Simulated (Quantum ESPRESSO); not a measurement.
# Collinear magnetic orders of Mn3ZnC with Quantum ESPRESSO, part 2 of 2

Wanted: the moments of Mn3ZnC and the energy of each order that was tried.

Quantum ESPRESSO 7.5; PBEsol; plane waves with GBRV 1.5 PBEsol potentials, no spin-orbit coupling.

So far, absolute magnetization (μB): step 2 (run 1, typed as ferro +++) 7.62.

## 3. Run 2 (ferri ++−)

Input file pw.in:

```
&CONTROL
  calculation = 'scf'
  prefix = 'pwscf'
  outdir = './tmp'
  pseudo_dir = './pseudo'
  disk_io = 'nowf'
/
&SYSTEM
  ibrav = 0
  nat = 5
  ntyp = 4
  ecutwfc = 40
  ecutrho = 280
  nbnd = 47
  occupations = 'smearing'
  smearing = 'fd'
  degauss = 0.00734986
  nspin = 2
  starting_magnetization(1) = 0.2333
  starting_magnetization(2) = -0.2333
  starting_magnetization(3) = 0
  starting_magnetization(4) = 0
/
&ELECTRONS
  conv_thr = 1d-08
  electron_maxstep = 150
  mixing_beta = 0.3
/
ATOMIC_SPECIES
Mn1    54.9380 mn_pbesol_v1.5.uspp.F.UPF
Mn2    54.9380 mn_pbesol_v1.5.uspp.F.UPF
Zn     65.3800 zn_pbesol_v1.uspp.F.UPF
C      12.0110 c_pbesol_v1.2.uspp.F.UPF
CELL_PARAMETERS angstrom
   3.8755370000    0.0000000000    0.0000000000
   0.0000000000    3.8755370000    0.0000000000
   0.0000000000    0.0000000000    3.8755370000
ATOMIC_POSITIONS crystal
Mn1     0.0000000000    0.5000000000    0.5000000000
Mn1     0.5000000000    0.5000000000    0.0000000000
Mn2     0.5000000000    0.0000000000    0.5000000000
Zn      0.0000000000    0.0000000000    0.0000000000
C       0.5000000000    0.5000000000    0.5000000000
K_POINTS automatic
8 8 8 0 0 0
```

Launch:

```
$ OMP_NUM_THREADS=1 mpirun -n 4 pw.x -nk 4 -in pw.in > pw.out
```

The program printed:

```text
[banner, memory and clock lines left out]
Program PWSCF v.7.5 starts

     Message from routine setup:
     using ibrav=0 with symmetry is DISCOURAGED, use correct ibrav instead

     bravais-lattice index     =            0
     lattice parameter (alat)  =       7.3237  a.u.
     unit-cell volume          =     392.8188 (a.u.)^3
     number of atoms/cell      =            5
     number of atomic types    =            4
     number of electrons       =        69.00
     number of Kohn-Sham states=           47
     kinetic-energy cutoff     =      40.0000  Ry
     charge density cutoff     =     280.0000  Ry
     scf convergence threshold =      1.0E-08
     mixing beta               =       0.3000
     number of iterations used =            8  plain     mixing
     Exchange-correlation= SLA  PW   PSX  PSC
                           (   1   4  10   8   0   0   0)

     celldm(1)=   7.323704  celldm(2)=   0.000000  celldm(3)=   0.000000
     celldm(4)=   0.000000  celldm(5)=   0.000000  celldm(6)=   0.000000

     crystal axes: (cart. coord. in units of alat)
               a(1) = (   1.000000   0.000000   0.000000 )
               a(2) = (   0.000000   1.000000   0.000000 )
               a(3) = (   0.000000   0.000000   1.000000 )

     reciprocal axes: (cart. coord. in units 2 pi/alat)
               b(1) = (  1.000000  0.000000  0.000000 )
               b(2) = (  0.000000  1.000000  0.000000 )
               b(3) = (  0.000000  0.000000  1.000000 )

     PseudoPot. # 1 for Mn read from file:
     mn_pbesol_v1.5.uspp.F.UPF
     Pseudo is Ultrasoft + core correction, Zval = 15.0

     PseudoPot. # 2 for Mn read from file:
     mn_pbesol_v1.5.uspp.F.UPF
     Pseudo is Ultrasoft + core correction, Zval = 15.0

     PseudoPot. # 3 for Zn read from file:
     zn_pbesol_v1.uspp.F.UPF
     Pseudo is Ultrasoft, Zval = 20.0

     PseudoPot. # 4 for C  read from file:
     c_pbesol_v1.2.uspp.F.UPF
     Pseudo is Ultrasoft + core correction, Zval =  4.0

     atomic species   valence    mass     pseudopotential
     Mn1              15.00    54.93800     Mn( 1.00)
     Mn2              15.00    54.93800     Mn( 1.00)
     Zn               20.00    65.38000     Zn( 1.00)
     C                 4.00    12.01100     C ( 1.00)

     Starting magnetic structure
     atomic species   magnetization
     Mn1             0.233
     Mn2            -0.233
     Zn              0.000
     C               0.000

     16 Sym. Ops., with inversion, found

   Cartesian axes

     site n.     atom                  positions (alat units)
         1        Mn1    tau(   1) = (   0.0000000   0.5000000   0.5000000  )
         2        Mn1    tau(   2) = (   0.5000000   0.5000000   0.0000000  )
         3        Mn2    tau(   3) = (   0.5000000   0.0000000   0.5000000  )
         4        Zn     tau(   4) = (   0.0000000   0.0000000   0.0000000  )
         5        C      tau(   5) = (   0.5000000   0.5000000   0.5000000  )

     number of k points=    75  Fermi-Dirac smearing, width (Ry)=  0.0073
                       cart. coord. in units 2pi/alat
        k(    1) = (   0.0000000   0.0000000   0.0000000), wk =   0.0019531
        k(    2) = (   0.0000000   0.0000000   0.1250000), wk =   0.0078125
        k(    3) = (   0.0000000   0.0000000   0.2500000), wk =   0.0078125
        k(    4) = (   0.0000000   0.0000000   0.3750000), wk =   0.0078125
        k(    5) = (   0.0000000   0.0000000  -0.5000000), wk =   0.0039062
        [... 70 further k-points ...]

     Dense  grid:    31103 G-vectors     FFT dimensions: (  40,  40,  40)

     Smooth grid:    13397 G-vectors     FFT dimensions: (  30,  30,  30)

     Check: negative core charge=   -0.000057
     Generating pointlists ...
     new r_m :   0.2063 (alat units)  1.5105 (a.u.) for type    1
     new r_m :   0.2063 (alat units)  1.5105 (a.u.) for type    2
     new r_m :   0.2917 (alat units)  2.1362 (a.u.) for type    3
     new r_m :   0.2063 (alat units)  1.5105 (a.u.) for type    4

     Initial potential from superposition of free atoms

     starting charge      67.4996, renormalised to      69.0000
     Starting wfcs are   56 randomized atomic wfcs

     Self-consistent Calculation

     iteration #  1     ecut=    40.00 Ry     beta= 0.30
     Davidson diagonalization with overlap
     ethr =  1.00E-02,  avg # of iterations =  2.0

     total energy              =   -1096.77971303 Ry
     estimated scf accuracy    <      22.71334724 Ry

     total magnetization       =     2.46 Bohr mag/cell
     absolute magnetization    =     7.74 Bohr mag/cell

     iteration #  2     ecut=    40.00 Ry     beta= 0.30
     Davidson diagonalization with overlap
     ethr =  1.00E-02,  avg # of iterations =  2.7

     total energy              =   -1105.52677643 Ry
     estimated scf accuracy    <      11.24511277 Ry

     total magnetization       =     2.06 Bohr mag/cell
     absolute magnetization    =     7.01 Bohr mag/cell

     [... further iterations left out ...]

     iteration # 21     ecut=    40.00 Ry     beta= 0.30
     Davidson diagonalization with overlap
     ethr =  7.62E-11,  avg # of iterations =  2.2

     total energy              =   -1105.94965561 Ry
     estimated scf accuracy    <       0.00000003 Ry

     total magnetization       =     1.00 Bohr mag/cell
     absolute magnetization    =     6.36 Bohr mag/cell

     iteration # 22     ecut=    40.00 Ry     beta= 0.30
     Davidson diagonalization with overlap
     ethr =  3.68E-11,  avg # of iterations =  1.8

     Magnetic moment per site  (integrated on atomic sphere of radius R)
     atom   1 (R=0.206)  charge= 11.9574  magn=  1.5330
     atom   2 (R=0.206)  charge= 11.9574  magn=  1.5330
     atom   3 (R=0.206)  charge= 11.9575  magn= -2.1251
     atom   4 (R=0.292)  charge= 18.9096  magn= -0.0208
     atom   5 (R=0.206)  charge=  3.0551  magn= -0.0298

     End of self-consistent calculation

     Number of k-points >= 100: set verbosity='high' to print the bands.

     the Fermi energy is    15.5436 ev

!    total energy              =   -1105.94965562 Ry
     estimated scf accuracy    <          5.4E-09 Ry
     smearing contrib. (-TS)   =      -0.01247556 Ry
     internal energy E=F+TS    =   -1105.93718006 Ry

     The total energy is F=E-TS. E is the sum of the following terms:
     one-electron contribution =    -639.49891697 Ry
     hartree contribution      =     353.20258035 Ry
     xc contribution           =    -124.18945762 Ry
     ewald contribution        =    -695.45138583 Ry

     total magnetization       =     1.00 Bohr mag/cell
     absolute magnetization    =     6.36 Bohr mag/cell

     convergence has been achieved in  22 iterations
```

The job ended after 74 s (4 MPI ranks of Intel Xeon Platinum 8488C (Sapphire Rapids), shared host; peak memory 0.58 GiB; 4.9 min of CPU time).

Spin moment in the atom's sphere by atom:

```
atom  spin moment in the atom's sphere (μB)
 Mn1                                   1.53
 Mn2                                   1.53
 Mn3                                  -2.13
 Zn4                                  -0.02
  C5                                  -0.03
```

Read from the output:

```yaml
smearing_term_ts: 0.1697 eV
magnetization: 1.003 μB
absolute_magnetization: 6.359 μB
final_state: ferrimagnetic
```

Spin density in the ac plane at fractional y = 0.500, with atoms of Mn and C within 0.2 Å of it.

Ten even steps from '0' (-0.1 e/Å³) to '9' (2.5 e/Å³), each cell a mean:
```
00000246310000
00000012100000
00000000000000
00000000000000
21000000000001
72000000000013
95100000000026
83000000000014
41000000000002
10000000000000
00000000000000
00000001000000
00000135210000
00001489720000
```
Columns run along a (3.9 Å), rows up along c (3.9 Å). Atoms in or near the plane, at fractional coordinates: Mn at (0.00, 0.50), Mn at (0.50, 0.00), C at (0.50, 0.50).

Valence density in the ac plane at fractional y = 0.500, with atoms of Mn and C within 0.2 Å of it. It is the smooth field of the valence electrons, not physical close to the nuclei.

Ten even steps from '_' (0 e/Å³) to '@' (17 e/Å³), each cell a mean:
```
__________--%%@@##..________
__________..--==::__________
____________________________
____________________________
::..______________________..
@@**..__________________::##
**@@::__________________==@@
@@##..__________________--%%
==::____________________..--
____________________________
____________________________
____________..::..__________
__________::##@@**..________
__________==@@**@@::________
```
Columns run along a (3.9 Å), rows up along c (3.9 Å). Atoms in or near the plane, at fractional coordinates: Mn at (0.00, 0.50), Mn at (0.50, 0.00), C at (0.50, 0.50).

## 4. Run 3 (no spin polarisation)

Input file pw.in:

```
&CONTROL
  calculation = 'scf'
  prefix = 'pwscf'
  outdir = './tmp'
  pseudo_dir = './pseudo'
  disk_io = 'nowf'
/
&SYSTEM
  ibrav = 0
  nat = 5
  ntyp = 3
  ecutwfc = 40
  ecutrho = 280
  nbnd = 45
  occupations = 'smearing'
  smearing = 'fd'
  degauss = 0.00734986
/
&ELECTRONS
  conv_thr = 1d-08
  electron_maxstep = 150
  mixing_beta = 0.3
/
ATOMIC_SPECIES
Mn     54.9380 mn_pbesol_v1.5.uspp.F.UPF
Zn     65.3800 zn_pbesol_v1.uspp.F.UPF
C      12.0110 c_pbesol_v1.2.uspp.F.UPF
CELL_PARAMETERS angstrom
   3.8755370000    0.0000000000    0.0000000000
   0.0000000000    3.8755370000    0.0000000000
   0.0000000000    0.0000000000    3.8755370000
ATOMIC_POSITIONS crystal
Mn      0.0000000000    0.5000000000    0.5000000000
Mn      0.5000000000    0.5000000000    0.0000000000
Mn      0.5000000000    0.0000000000    0.5000000000
Zn      0.0000000000    0.0000000000    0.0000000000
C       0.5000000000    0.5000000000    0.5000000000
K_POINTS automatic
8 8 8 0 0 0
```

The program printed:

```text
     [... lines left out ...]
Program PWSCF v.7.5 starts
     [... lines left out ...]
     number of atoms/cell      =            5
     [... lines left out ...]
     number of electrons       =        69.00
     number of Kohn-Sham states=           45
     kinetic-energy cutoff     =      40.0000  Ry
     charge density cutoff     =     280.0000  Ry
     scf convergence threshold =      1.0E-08
     [... lines left out ...]
     48 Sym. Ops., with inversion, found
     [... lines left out ...]
     number of k points=    35  Fermi-Dirac smearing, width (Ry)=  0.0073
     [... lines left out ...]
     iteration # 14     ecut=    40.00 Ry     beta= 0.30
     [... lines left out ...]
     the Fermi energy is    15.2827 ev
!    total energy              =   -1105.90689913 Ry
     estimated scf accuracy    <          6.4E-10 Ry
     smearing contrib. (-TS)   =      -0.02236109 Ry
     [... lines left out ...]
     convergence has been achieved in  14 iterations
```

It took 13 s on 4 MPI ranks; peak memory 0.41 GiB.

Numbers from this step:

```yaml
smearing_term_ts: 0.3042 eV
final_state: non-magnetic (no spin polarisation)
```

## 5. Ranking

An order is kept where moments of 0.15 μB or more survive with the typed signs; meshes match where a doubled cell samples the same k points as the first cell.

Ferrimagnetic means that a moment over 0.15 μB on a transition or rare-earth metal, induced ones included, opposes the net moment. Orders:

```
               start    final state  typed order kept  energy over the lowest (meV a seeded atom)  largest site moment (μB)  net moment (μB a cell of the first run)  mesh matched  CPU time (s)
           ferro +++  ferromagnetic               yes                                           0                     2.068                                    6.872           yes         112.8
           ferri ++-  ferrimagnetic               yes                                       70.42                     2.125                                    1.003           yes         293.7
no spin polarisation   non-magnetic                 -                                       264.3                         0                                        0           yes          51.8
```

## 6. Outcome

| Property | Result |
| --- | --- |
| lowest state found | ferromagnetic (from ferro +++) |
| largest site moment | 2.07 μB |
| next state with moments | ferrimagnetic, 70.4 meV a seeded atom higher |
| state without moments | 264 meV a seeded atom higher |

The smearing terms TS of the orders run from 38 to 57 meV a seeded atom, so the differences would change at a smaller width: an order with a larger TS is lowered more by the smearing. This is the lowest of 3 collinear or spinless starts, no proof of the ground state. Energies are free energies at an electronic temperature of 1160 K, which lowers moments and differences where the moments are itinerant.

[Logs and program files are shortened in this print: banners, set-up blocks, solver, clock and traceback lines can be left out without a mark of their own.]

[Logs are printed without paths, hosts, clocks, repeated set-up lines and the standing remarks that a program may print on its own settings, such as how far it seeks lower states.]

[Hosts, paths, dates, database ids (printed as entryN), source tags and the programs' standing remarks are cut or masked in the printed files.]

[Where a cell is said to come from a database of computed structures, the database is the Materials Project.]
